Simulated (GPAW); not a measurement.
Planning a run of GPAW 26.7.0 on RbBr (Pm-3m). The input:

```python
import json
import numpy as np
from gpaw.mpi import world
from gpaw.response.g0w0 import G0W0

gw = G0W0('full.gpw',
    filename='gw',
    kpts=[0, 7],
    bands=(6, 10),
    ecut=60,
    nbands=74,
    integrate_gamma='WS',
    ppa=True,
    xc='rALDA',
    fxc_mode='GWG')
gw.calculate()
res = {mode: {k: v for k, v in r.items() if k != 'sigma_eskwn'}
       for mode, r in gw.all_results.items()}

if world.rank == 0:
    with open('result.json', 'w') as f:
        json.dump(res, f, default=lambda x: x.tolist())
```

```sh
mpirun -n 4 gpaw python run.py
```

The stored states that it reads are on a 4×4×4 mesh. It takes space group Pm-3m (No. 221, cubic). Conventional cell: a = 4.126 Å, b = 4.126 Å, c = 4.126 Å, α = 90.00°, β = 90.00°, γ = 90.00°. Nearest to Rb lie 8 Br at 3.57 Å. Br has 8 Rb at 3.57 Å nearest. Farther neighbours and most contacts between anions are not listed.

Estimate wall time and host memory on 4 MPI ranks of Arm Neoverse V2, shared host.

It took 32 s; on shared hardware allow 16 s to 64 s. Peak host memory was 1.5 GiB.

The screening grows as filled bands × empty bands × pairs of k points, times the square of the screening basis for the matrix.

[Paths, hosts, dates, memory and timing lines, banners, echoed tables and standing remarks are left out of the program output.]

[Logs are printed without paths, hosts, clocks, repeated set-up lines and the standing remarks that a program may print on its own settings, such as how far it seeks lower states.]

[Runs of the session that timed out or met a known fault of the program may be left out.]

[Hosts, paths, dates, database ids (printed as entryN), source tags and the programs' standing remarks are cut or masked in the printed files.]
